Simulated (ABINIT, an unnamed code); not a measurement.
# Sr2MgWO6 (Fm-3m): G0W0 on several meshes in ABINIT, part 2 of 2

Aim: the GW shift of Sr2MgWO6 (Fm-3m) against the k mesh.

ABINIT 10.8.3; LDA and many-body steps on it, plane waves. Known limits of the many-body steps: not at the basis limit; no spin-orbit coupling; coarse k mesh.

So far. Step 4 (2×2×2): The gap on the mesh goes from 2.65 eV to 4.71 eV, a correction of +2.06 eV. Step 5 (Empty states on the mesh, 4×4×4 mesh, 137 bands): On this mesh the gap is 2.654 eV.

## (7) 4×4×4

This step: G0W0 on LDA, plane waves, norm-conserving pseudopotentials.

File run.abi:

```
acell 3*1.0 Angstrom
rprim 
  0.000000000000 4.014636000000 4.014636000000
  4.014636000000 0.000000000000 4.014636000000
  4.014636000000 4.014636000000 0.000000000000
ntypat 4
znucl 38 12 74 8
natom 10
typat 1 1 2 3 4 4 4 4 4 4
xred 
  0.250000000000 0.250000000000 0.250000000000
  0.750000000000 0.750000000000 0.750000000000
  0.500000000000 0.500000000000 0.500000000000
  0.000000000000 -0.000000000000 0.000000000000
  0.757321000000 0.242679000000 0.757321000000
  0.242679000000 0.242679000000 0.757321000000
  0.757321000000 0.757321000000 0.242679000000
  0.757321000000 0.242679000000 0.242679000000
  0.242679000000 0.757321000000 0.242679000000
  0.242679000000 0.757321000000 0.757321000000
pp_dirpath "pseudos"
pseudos "Sr.upf, Mg.upf, W.upf, O.upf"
ecut 38
ngkpt 4 4 4
nshiftk 1
shiftk 0 0 0
kptopt 1
chksymbreak 0
istwfk *1
occopt 1
irdwfk 1
optdriver 4
nband 125
gwcalctyp 0
ecutsigx 38
symsigma 1
nkptgw 2
kptgw 
  0.0000000000 0.0000000000 0.0000000000
  0.5000000000 0.5000000000 0.0000000000
bdgw 
  38 43
  38 43
ecuteps 4.2
irdscr 1
ppmodel 1
indata_prefix "in"
outdata_prefix "out"
tmpdata_prefix "tmp"
```

Command:

```console
$ OMP_NUM_THREADS=1 mpirun -n 4 abinit run.abi > log
```

Numbers of over 12 decimals in the logs are rounded to 6 here.

The program printed:

```text
.Version 10.8.3 of ABINIT. v10.8.2 released Aug 2026.

 Symmetries : space group Fm -3 m (#225); Bravais cF (face-center cubic)
[... echo of the input left out ...]
== DATASET  1 ==================================================================
-   mpi_nproc: 4, omp_nthreads: 1 (-1 if OMP is not activated)

--- !DatasetInfo
iteration_state: {dtset: 1, }
dimensions: {natom: 10, nkpt: 8, mband: 125, nsppol: 1, nspinor: 1, nspden: 1, mpw: 9841, }
cutoff_energies: {ecut:  38.0, pawecutdg:  -1.0, }
electrons: {nelect:   8.00000000E+01, charge:   0.00000000E+00, occopt:   1.00000000E+00, tsmear:   1.00000000E-02, }

 SIGMA: Calculation of the GW corrections

 Based on a program developped by R.W. Godby, V. Olevano, G. Onida, and L. Reining.
 Incorporated in ABINIT by V. Olevano, G.-M. Rignanese, and M. Torrent.
.Using double precision arithmetic ; gwpc =  8

[... cell and pseudopotentials left out ...]
--------------------------------------------------------------------------------

 ==== K-mesh for the wavefunctions ====
 Number of points in the irreducible wedge :     8
[... list of points left out ...]
 Together with 48 symmetry operations and time-reversal symmetry
 yields    64 points in the full Brillouin Zone.

 ==== Q-mesh for screening function ====
 Number of points in the irreducible wedge :     8
[... list of points left out ...]
 Together with 48 symmetry operations and time-reversal symmetry
 yields    64 points in the full Brillouin Zone.

 vcoul_init : cutoff-mode = AUXILIARY_FUNCTION
 q-points for optical limit:   1
     1)      0.000010    0.000020    0.000030
 setmesh: FFT mesh size selected  =    60x   60x   60
          total number of points  =       216000

 Number of electrons calculated from density =   80.0000; Expected =   80.0000
[...]
number of omega for Sigma on real axis              0
 max omega for Sigma on real axis  [eV]           0.00
 zcut for avoiding poles [eV]                     0.10

 EPSILON^-1 parameters (SCR file):
 dimension of the eps^-1 matrix on file            339
 dimension of the eps^-1 matrix used               339
 number of plane-waves for wavefunctions          9841
 number of bands                                   125
 number of q-points in IBZ                           8
 number of frequencies                               2
 number of real frequencies                          1
 number of imag frequencies                          1

 matrix elements of self-energy operator (all in [eV])

 Perturbative Calculation

--- !SelfEnergy_ee
iteration_state: {dtset: 1, }
kpoint     : [   0.000,    0.000,    0.000, ]
spin       : 1
KS_gap     :    2.764
QP_gap     :    4.851
Delta_QP_KS:    2.087
data: !SigmaeeData |
     Band     E0 <VxcDFT>   SigX SigC(E0)      Z dSigC/dE  Sig(E)    E-E0       E
       38   6.020 -19.774 -24.889   4.973   0.777  -0.287 -19.884  -0.110   5.909
       39   6.020 -19.774 -24.889   4.973   0.777  -0.287 -19.884  -0.110   5.909
       40   6.020 -19.774 -24.889   4.973   0.777  -0.287 -19.884  -0.110   5.909
[...]
--- !SelfEnergy_ee
iteration_state: {dtset: 1, }
kpoint     : [   0.500,    0.500,    0.000, ]
spin       : 1
KS_gap     :    2.731
QP_gap     :    4.857
Delta_QP_KS:    2.126
data: !SigmaeeData |
     Band     E0 <VxcDFT>   SigX SigC(E0)      Z dSigC/dE  Sig(E)    E-E0       E
[...]
42   9.836 -18.964 -13.377  -2.900   0.801  -0.249 -16.813   2.151  11.987
       43   9.836 -18.964 -13.377  -2.900   0.801  -0.249 -16.813   2.151  11.987

== END DATASET(S) ==============================================================
================================================================================

 -outvars: echo values of variables after computation  --------
           etotal      0.0000000000E+00
            nband         125
             nkpt           8
          spgroup         225
 [... the other variables as echoed above ...]

 Calculation completed.
```

This step gave:

```yaml
g0w0_gap_on_the_points_computed: 4.771 eV
starting_gap_on_the_mesh: 2.654 eV
k_of_the_valence_top: 0, 0, 0
k_of_the_conduction_bottom: 0.5, 0.5, 0
z_at_the_valence_top: 0.777
z_at_the_conduction_bottom: 0.821
least_direct_g0w0_gap_on_the_computed_points: 4.851 eV
```

Against G0W0 in ABINIT (2×2×2 mesh, 125 bands, screening to 114.3 eV, Godby-Needs plasmon pole), the gap moves by +0.057 eV.

## (8) Side by side

```tsv
run	mesh	bands	screening cutoff (eV)	DFT gap (eV)	gap on the mesh (eV)	direct (eV)	ε∞ used
2×2×2	2×2×2	125	114.3	2.654	4.714	4.791	5.11
4×4×4	4×4×4	125	114.3	2.654	4.771	4.851	4.34
```

## (9) Summary of results

```
2×2×2        : 4.714 eV
4×4×4        : 4.771 eV
known limits : not at the basis limit; no spin-orbit coupling; coarse k mesh
```

What this shows: 4×4×4: +0.057 eV against 2×2×2. Bands and cutoff are finite, so the gap is not at the basis limit. The miss can reach some tenths of an eV and take either sign; the mesh is an error of its own. In the G0W0 runs levels were corrected at 2 k points alone, so a gap called «on the mesh» is the least over those, and an edge elsewhere would be missed. The 2×2×2 mesh is coarse for this cell, which bears on the long-range parts of exchange and screening. The many-body steps are scalar-relativistic: spin-orbit coupling is not in them.

[Paths, hosts, dates, memory and timing lines, banners, echoed tables and standing remarks are left out of the program output.]

[Logs are printed without paths, hosts, clocks, repeated set-up lines and the standing remarks that a program may print on its own settings, such as how far it seeks lower states.]

[Runs of the session that timed out or met a known fault of the program may be left out.]

[Hosts, paths, dates, database ids (printed as entryN), source tags and the programs' standing remarks are cut or masked in the printed files.]

[G0W0 gaps are taken among the corrected bands and points alone; a level outside them can change the order at an edge.]

[Where the unnamed code stands beside ABINIT at settings called matched, ABINIT's density can come from a denser mesh and the files from another edition; pairs whose starting gaps differed by over 0.03 eV were left out, so agreement reads better than it is.]
